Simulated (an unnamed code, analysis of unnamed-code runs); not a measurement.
# V_H in MgH2 (P4_2/mnm): configuration coordinates and capture (+1/0), part 3 of 3

Aim: the energy curves of two charge states of V_H in MgH2 (P4_2/mnm) along the line between their structures, and what follows for transitions and capture. Model: a cell of 144 host atoms with 1 H taken out, both states relaxed beforehand.

unnamed code; plane-wave PAW DFT, PBEsol; two charge states of a defect supercell on the line between their minima, with what follows for optical transitions and capture.

So far. Step 7 (The coupling): The largest couplings of the defect level to single states of the window: c2 (+1.49 eV) 0.035, v3 (-2.23 eV) 0.023, c6 (+2.15 eV) 0.013, c8 (+2.55 eV) 0.012, v8 (-2.50 eV) 0.011. Step 8 (Masses of the carriers): Second differences of the edge levels at 0.03 Å⁻¹, averaged as inverse masses over directions and degenerate bands, give 0.47 mₑ for electrons and 0.95 mₑ for holes (no spin–orbit coupling). They enter the Sommerfeld factor and the thermal velocity alone.

### Step 9. Capture of an electron, charge +1 to 0

Level of this step: capture-carriers on PBEsol curves and coupling: multiphonon capture in one effective mode (unnamed code).

The curves, the energy released (gap less level) and the coupling give the rate of capture by emission of many phonons. The lines are broadened by 0.8 of the final state's quantum from a parabola through all points (the command fits its own curves, starred points included); the degeneracy counts equivalent final structures from the two point groups; the ions beyond the cell enter as one more mode, at the host's longitudinal optical energy from its linear-response run.

Input file cc1.electron.yaml:

```yaml
curves:
  runs:
    initial: [cc1.qp1.lm0.4.run, cc1.qp1.l0.run, cc1.qp1.l0.5.run, cc1.qp1.l1.run, cc1.qp1.l1.4.run]
    final: [cc1.q0_M1.lm0.4.run, cc1.q0_M1.l0.run, cc1.q0_M1.l0.5.run, cc1.q0_M1.l1.run, cc1.q0_M1.l1.4.run]
    polar_host:
      electronic_epsilon: 4.18
      static_epsilon: 10.63
      phonon_energy: "134.9 meV"
energy_released: "1.030 eV"
coupling: 0.0245
coupling_at: final
degeneracy: 1
carrier:
  effective_mass: 0.473
  charge_ratio: -1
  epsilon: 10.63
temperatures: [100, 200, 250, 300, 350, 500]
broadening: "19.2 meV"
```

On the command line:

```bash
$ dft capture-carriers cc1.electron.yaml
```

Log:

```text
initial          Q = 2.9304 u^1/2 Å, phonon energy 0.02776 eV, fitted to 0.00244 eV r.m.s.
final            Q = -0.0772 u^1/2 Å, phonon energy 0.02289 eV, fitted to 0.03685 eV r.m.s.
crossing         Q = 4.3073 u^1/2 Å, 0.1748 eV over the initial minimum, past the computed points
off the line     0.0000 u^1/2 Å at the most
beyond the cell  phonon energy 0.13490 eV, Huang–Rhys factor 1.9223, in the rates and not in the crossing
volume           1446.98 Å^3
   T (K)   rate (1/s)   Sommerfeld   C (cm^3/s)     σ (cm^2)
   100.0    5.7569e13     1.8227e1    1.5183e-6   1.5486e-13
   200.0    5.9702e13     1.2892e1    1.1137e-6   8.0319e-14
   250.0    6.0860e13     1.1533e1    1.0157e-6   6.5516e-14
   300.0    6.1925e13     1.0532e1    9.4371e-7   5.5571e-14
   350.0    6.2851e13     9.7547e0    8.8712e-7   4.8364e-14
   500.0    6.4609e13     8.1748e0    7.6424e-7   3.4859e-14
note: cc1.q0_M1.l0.run: stability_check_not_made
```

Run time: 0.46 s. Hardware: 4 threads of Intel Xeon Platinum 8259CL at 2.50GHz (Skylake/Cascade Lake), shared host.

The same call with one choice changed, at 300 K:

| change | C (cm³/s) | ratio to the first |
| --- | --- | --- |
| none | 9.44e-07 | 1 |
| a broadening of 0.1 phonon quanta (wrong on purpose) | 1.71e-07 | 0.18 |
| 1.230 eV released, off the level's value on purpose (wrong on purpose) | 3.77e-07 | 0.40 |
| a broadening of 1.2 phonon quanta | 9.43e-07 | 1.00 |

The fitted parabolas miss points or take in starred ones, and a rate that needs many phonons depends steeply on them.

### Step 10. Capture of a hole, charge 0 to +1

The curves, the energy released (the level) and the coupling give the rate of capture by emission of many phonons. The lines are broadened by 0.8 of the final state's quantum from a parabola through all points (the command fits its own curves, starred points included); the degeneracy counts equivalent final structures from the two point groups; the ions beyond the cell enter as one more mode, at the host's longitudinal optical energy from its linear-response run.

Input file cc1.hole.yaml:

```yaml
curves:
  runs:
    initial: [cc1.q0_M1.lm0.4.run, cc1.q0_M1.l0.run, cc1.q0_M1.l0.5.run, cc1.q0_M1.l1.run, cc1.q0_M1.l1.4.run]
    final: [cc1.qp1.lm0.4.run, cc1.qp1.l0.run, cc1.qp1.l0.5.run, cc1.qp1.l1.run, cc1.qp1.l1.4.run]
    polar_host:
      electronic_epsilon: 4.18
      static_epsilon: 10.63
      phonon_energy: "134.9 meV"
energy_released: "2.443 eV"
coupling: 0.0164
coupling_at: initial
degeneracy: 1
carrier:
  effective_mass: 0.954
  charge_ratio: 0
  epsilon: 10.63
temperatures: [77, 100, 200, 250, 300, 500]
broadening: "22.1 meV"
```

On the command line:

```bash
$ dft capture-carriers cc1.hole.yaml
```

Log:

```text
initial          Q = 3.0132 u^1/2 Å, phonon energy 0.02289 eV, fitted to 0.03685 eV r.m.s.
final            Q = 0.0056 u^1/2 Å, phonon energy 0.02776 eV, fitted to 0.00244 eV r.m.s.
[...]
off the line     0.0000 u^1/2 Å at the most
[...]
volume           1446.98 Å^3
   T (K)   rate (1/s)   Sommerfeld   C (cm^3/s)     σ (cm^2)
    77.0     1.8847e8     1.0000e0   2.7271e-13   4.5016e-20
   100.0     2.4901e8     1.0000e0   3.6031e-13   5.2191e-20
   200.0     1.2170e9     1.0000e0   1.7610e-12   1.8037e-19
   250.0     2.5956e9     1.0000e0   3.7558e-12   3.4407e-19
   300.0     5.1231e9     1.0000e0   7.4131e-12   6.1995e-19
   500.0    3.7416e10     1.0000e0   5.4140e-11   3.5071e-18
note: cc1.q0_M1.l0.run: stability_check_not_made
```

Elapsed: 0.51 s, on 4 threads.

The same call with one choice changed, at 300 K:

| change | C (cm³/s) | ratio to the first |
| --- | --- | --- |
| none | 7.41e-12 | 1 |
| a broadening of 0.5 phonon quanta | 7.35e-12 | 0.99 |
| the coupling taken at the final minimum (wrong on purpose) | 7.67e-11 | 10 |
| a broadening of 0.1 phonon quanta (wrong on purpose) | 7.27e-12 | 0.98 |

The fitted parabolas miss points or take in starred ones, and a rate that needs many phonons depends steeply on them.

### Step 11. Results

```json
{"level (plus 1/0) above the valence top": "2.44 eV", "ΔQ": "2.94 amu½ Å", "relaxation energy of charge plus 1": "0.78 eV", "relaxation energy of charge 0": "0.67 eV", "effective phonon of charge 0": "26 meV", "Huang–Rhys factor of charge 0": "26.1", "vertical level, plus 1 to 0": "3.35 eV above the valence top", "vertical level, 0 to plus 1": "1.40 eV above the valence top", "coupling to the filled band states v2 v3": "0.016 eV amu⁻½ Å⁻¹", "coupling to the empty band states c1 c2": "0.025 eV amu⁻½ Å⁻¹"}
```

In words: A change of charge +1/0 moves the atoms by ΔQ = 2.94 amu½ Å and the cell's lattice takes up 0.78 eV (charge +1) and 0.67 eV (charge 0). From the lower to the upper state's minimum the largest moves are 0.29 to 0.31 Å, by 3 Mg atoms, 1.9 to 2.0 Å from the defect's centre. From the cell's curves alone, an electron falling from the conduction bottom emits at 0.36 eV, and lifting it back takes 1.82 eV. For 0 to +1, the corrected one-particle levels (2.15 and 0.84 eV) miss the vertical level from total energies (1.40 eV) by up to 0.75 eV; PBEsol's curvature in the occupation and the error of the finite-size corrections both go into that miss. With the corrections the emission is 0.12 eV, not 0.36: the difference comes from what the ions beyond the cell would take up later and the corrections and alignments at the two structures. The electron coefficient changes by a factor of 1.00 with a broadening of 1.2 phonon quanta. The command's parabolas miss the computed points by half a phonon quantum or more, or take in starred points, so crossing and rate of the electron are rough. Capture of an electron releases 1.03 eV; the fitted curves cross only beyond the computed points (the host's polar mode, which takes up energy too, isn't in these curves), and C is 9.4e-07 cm³/s at 300 K: an efficient trap (1e-9 cm³/s and more). The hole coefficient changes by a factor of 0.99 with a broadening of 0.5 phonon quanta. The command's parabolas miss the computed points by half a phonon quantum or more, or take in starred points, so crossing and rate of the hole are rough. Capture of a hole releases 2.44 eV; the fitted curves cross only beyond the computed points (the host's polar mode, which takes up energy too, isn't in these curves), and C is 7.4e-12 cm³/s at 300 K: weak for a trap, but above radiative capture (about 1e-13 cm³/s). One coordinate stands for all modes. Where the curves cross high up or not at all, a rate falls steeply with the energy released, so the functional's gap error can move it by orders of magnitude. Ions beyond the cell can't answer the change of charge, so relaxation energies and S on the line, which come from uncorrected cell energies, are too small in ionic hosts, in small cells by a factor that can pass two. The runs told in this session's steps took 12 min of wall time together, on 4 threads. Keep in mind: sampling at the zone centre alone can move energies of charged and open-shell states by tenths of an eV or more in cells of this size; PBEsol makes the gap too small and tends to spread out bound carriers.

[Logs are printed without paths, hosts, clocks, repeated set-up lines and the standing remarks that a program may print on its own settings, such as how far it seeks lower states.]

[Hosts, paths, dates, database ids (printed as entryN), source tags and the programs' standing remarks are cut or masked in the printed files.]

[For some hosts the program warned that the k-mesh of the response run may be too coarse for force constants and the static dielectric constant; such warnings are not shown here.]
